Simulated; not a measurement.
# SiO2 (Quartz): G0W0 against the exchange fraction of its start, part 2 of 2

Wanted: the sensitivity of G0W0 for SiO2 (Quartz) to the exact-exchange fraction.

G0W0 on a series of starts, plane waves, PAW. Known limits of the many-body steps: not at the basis limit; coarse k mesh.

So far. Step 5 (Start PBE with 60 % screened exact exchange): Against the run with 6×6×2 mesh, 472 empty bands, screening to 150 eV, PAW set soft_1 files on PBE with 40 % screened exact exchange, the gap moves by +0.49 eV, while the start moved by +1.52 eV.

**6. Start PBE with 75 % screened exact exchange**

This step: G0W0 on PBE, screened, (fraction 0.75, omega 0.2078 1/A), plane waves, PAW; PAW set soft_1.

The input, input.yaml:

```yaml
crystal:
  lattice:
    - [4.9158, 0.0, 0.0]
    - [-2.4579, 4.2572076799, 0.0]
    - [0.0, 0.0, 5.4091]
  atoms:
    - { symbol: Si, position: [0.5303, 0.0, 0.3333333333] }
    - { symbol: Si, position: [0.0, 0.5303, 0.6666666667] }
    - { symbol: Si, position: [0.4697, 0.4697, 0.0] }
    - { symbol: O, position: [0.1462, 0.4142, 0.881] }
    - { symbol: O, position: [0.5858, 0.732, 0.2143333333] }
    - { symbol: O, position: [0.268, 0.8538, 0.5476666667] }
    - { symbol: O, position: [0.4142, 0.1462, 0.119] }
    - { symbol: O, position: [0.732, 0.5858, 0.7856666667] }
    - { symbol: O, position: [0.8538, 0.268, 0.4523333333] }
kpoints:
  mp_grid: { grid: [6, 6, 2] }
hamiltonian:
  xc:
    exchange: pbe
    correlation: pbe
    exx: { coeff: 0.75, omega: 0.2078 }
  pseudopotentials: { kind: paw, paw: { folder: soft_1 } }
scf:
  occupations: { method: fixed }
gw:
  n_empty_bands: 472
  ecut_chi: 150.0
  qp_bands: [v3, c3]
  qp_kpoints: band_edges
  screening: { model: contour_deformation }
```

Launch:

```sh
> dft run input.yaml --threads 2 --pin off --max-ram 73728MiB --backend cuda --events-out ev --progress --plain --runs-dir out --devices 1 --max-vram 13GiB
```

Numbers of over 12 decimals in the logs are rounded to 6 here.

Log:

```text
[...]
GPUs: using 1 of 1 available (devices: 1).
[...]
GPU FFT provider: cuFFT
GPU libraries: cuBLAS 13.8.2, cuFFT 12.4.0, cuSOLVER 12.3.4
Crystal: 9 atoms, lattice volume = 113.199 Å³
Basis set: ecut = 420 eV, 2209 PW (Γ)
Bands: 33, of which v1, the nominal top of the filled ones, is band 24 counted from 1 (23 counted from 0)
Symmetry: 6 space group operations
[...]
k-points: 14 of 72 (time reversal used)
[...]
1    22     -1.9141   -26.8282     2.8630   -25.0326  0.8745    -0.8501    -0.8467  root
     1    23     -1.9141   -26.8282     2.8630   -25.0326  0.8745    -0.8501    -0.8467  root
[...]
13    24     -2.3251   -26.3472     2.8456   -24.5396  0.8743    -1.2904    -1.2870  root
    13    25     13.9792    -4.8582    -2.8708    -8.0855  0.9157    14.3361    14.3357  root
    13    26     13.9792    -4.8582    -2.8708    -8.0855  0.9157    14.3361    14.3357  root
    13    27     14.0676    -9.6270    -3.4196   -13.5432  0.9019    14.5647    14.5641  root
[key lines of the parts left out:]
Free energy (F): -5326.508612 eV
Fermi energy:    -1.651657 eV
```

Elapsed: 58 s, on 1 × NVIDIA H100 80GB HBM3 (shared by 6 runs) with 2 threads of AMD EPYC 7R13 (Zen 3), shared host; peak memory 2.2 GiB; 66 s of CPU time.

This step gave:

```
bands summed                                 : 496
RPA ε∞ on this mesh (eigenvalues)            : 1.809, 1.809, 1.822
plane waves in the screening matrix          : 455
G0W0 gap on the mesh                         : 10.95 eV
k of the valence top                         : 0.3333, 0.3333, 0
k of the conduction bottom                   : 0, 0, 0
starting gap on the mesh                     : 11.63 eV
least direct G0W0 gap on the computed points : 11.32 eV
```

Against the run with 6×6×2 mesh, 472 empty bands, screening to 150 eV, PAW set soft_1 files on PBE with 60 % screened exact exchange, the gap moves by +0.33 eV, while the start moved by +1.15 eV.

**7. Start PBE with 90 % screened exact exchange**

This step: G0W0 on PBE, screened, (fraction 0.9, omega 0.2078 1/A), plane waves, PAW; PAW set soft_1.

Edit input.yaml of step 6 so:

```diff
@@ -21,3 +21,3 @@
     correlation: pbe
-    exx: { coeff: 0.75, omega: 0.2078 }
+    exx: { coeff: 0.9, omega: 0.2078 }
   pseudopotentials: { kind: paw, paw: { folder: soft_1 } }
```

Log:

```text
[...]
GPUs: using 1 of 1 available (devices: 1).
[...]
GPU FFT provider: cuFFT
GPU libraries: cuBLAS 13.8.2, cuFFT 12.4.0, cuSOLVER 12.3.4
Crystal: 9 atoms, lattice volume = 113.199 Å³
Basis set: ecut = 420 eV, 2209 PW (Γ)
Bands: 33, of which v1, the nominal top of the filled ones, is band 24 counted from 1 (23 counted from 0)
Symmetry: 6 space group operations
[...]
k-points: 14 of 72 (time reversal used)
[...]
1    22     -2.7974   -26.8381     2.6791   -25.9335  0.8840    -1.0311    -1.0228  root
     1    23     -2.7974   -26.8381     2.6791   -25.9335  0.8840    -1.0311    -1.0228  root
[...]
13    24     -3.2138   -26.3768     2.6619   -25.4673  0.8838    -1.4696    -1.4614  root
    13    25     14.2780    -4.5916    -2.7399    -7.5123  0.9231    14.4589    14.4588  root
    13    26     14.2780    -4.5916    -2.7399    -7.5123  0.9231    14.4589    14.4588  root
    13    27     14.5761    -9.4155    -3.2743   -12.8492  0.9097    14.7356    14.7356  root
[key lines of the parts left out:]
Free energy (F): -5327.714612 eV
Fermi energy:    -2.527022 eV
```

Elapsed: 61 s, on 1 × NVIDIA H100 80GB HBM3 (shared by 6 runs) with 2 threads; peak memory 2.2 GiB.

Numbers from this step:

```yaml
bands_summed: 496
rpa_eps_infinity_on_this_mesh_eigenvalues: 1.748, 1.748, 1.759
plane_waves_in_the_screening_matrix: 455
g0w0_gap_on_the_mesh: 11.26 eV
k_of_the_valence_top: 0.3333, 0.3333, 0
k_of_the_conduction_bottom: 0, 0, 0
starting_gap_on_the_mesh: 12.80 eV
least_direct_g0w0_gap_on_the_computed_points: 11.62 eV
```

Against the run with 6×6×2 mesh, 472 empty bands, screening to 150 eV, PAW set soft_1 files on PBE with 75 % screened exact exchange, the gap moves by +0.31 eV, while the start moved by +1.17 eV.

**8. The series**

All with 6×6×2 mesh, 472 empty bands, screening to 150 eV, PAW set soft_1 files. The hybrids mix exact exchange into PBE, at short range alone; the row at zero is PBE. Times are wall times on 1 × NVIDIA H100 80GB HBM3 (shared by 6 runs) with 2 threads of AMD EPYC 7R13 (Zen 3), shared host, good to a factor of about two.

```csv
exact-exchange fraction,starting gap (eV),G0W0 gap (eV),shift (eV),mean RPA ε∞,time
0,6.00,8.95,+2.95,2.35,36 s
0.05,6.36,9.12,+2.76,2.29,58 s
0.4,8.96,10.13,+1.17,2.00,62 s
0.6,10.48,10.62,+0.14,1.89,54 s
0.75,11.63,10.95,−0.68,1.81,58 s
0.9,12.80,11.26,−1.54,1.75,61 s
```

The parts of the quasiparticle energy at the two band edges (eV; QP = start + Σx + Σc − Vxc):

```csv
run,edge,start,Σx,Σc,Vxc,Z,QP
PBE,valence top,2.51,-26.85,4.11,-20.92,0.81,0.69
PBE,conduction bottom,8.51,-7.82,-3.44,-12.40,0.87,9.65
PBE with 90 % screened exact exchange,valence top,-2.53,-26.89,2.66,-26.00,0.88,-0.76
PBE with 90 % screened exact exchange,conduction bottom,10.27,-5.80,-2.66,-8.68,0.93,10.50
```

For a hybrid start, Vxc holds its share of exact exchange.

**9. Outcome**

```json
{
  "PBE": "start 6.00 eV, G0W0 8.95 eV",
  "PBE with 5 % screened exact exchange": "start 6.36 eV, G0W0 9.12 eV",
  "PBE with 40 % screened exact exchange": "start 8.96 eV, G0W0 10.13 eV",
  "PBE with 60 % screened exact exchange": "start 10.48 eV, G0W0 10.62 eV",
  "PBE with 75 % screened exact exchange": "start 11.63 eV, G0W0 10.95 eV",
  "PBE with 90 % screened exact exchange": "start 12.80 eV, G0W0 11.26 eV",
  "known limits": "not at the basis limit; coarse k mesh"
}
```

In words: From 0 to 0.9 the starting gap changes by +6.80 eV and the G0W0 gap by +2.31 eV, while the mean ε∞ goes from 2.35 to 1.75. The correction changes sign near 0.63, where start and G0W0 agree at about 10.68 eV. Bands and cutoff are finite, so the gap is not at the basis limit. The miss can reach some tenths of an eV and take either sign; the mesh is an error of its own. The 6×6×2 mesh is coarse for this cell (its supercell is 11 Å along the shortest edge). The RPA ε∞ on it, from the PBE start, is 2.34 and 2.37; such meshes misread the long-range screening, most where the gap is narrow.

[Paths, hosts, dates, memory and timing lines, banners, echoed tables and standing remarks are left out of the program output.]

[Logs are printed without paths, hosts, clocks, repeated set-up lines and the standing remarks that a program may print on its own settings, such as how far it seeks lower states.]

[Runs of the session that timed out or met a known fault of the program may be left out.]

[Cells called generated may have been cut or substituted from an entry of the Crystallography Open Database or the Materials Project.]

[Hosts, paths, dates, database ids (printed as entryN), source tags and the programs' standing remarks are cut or masked in the printed files.]
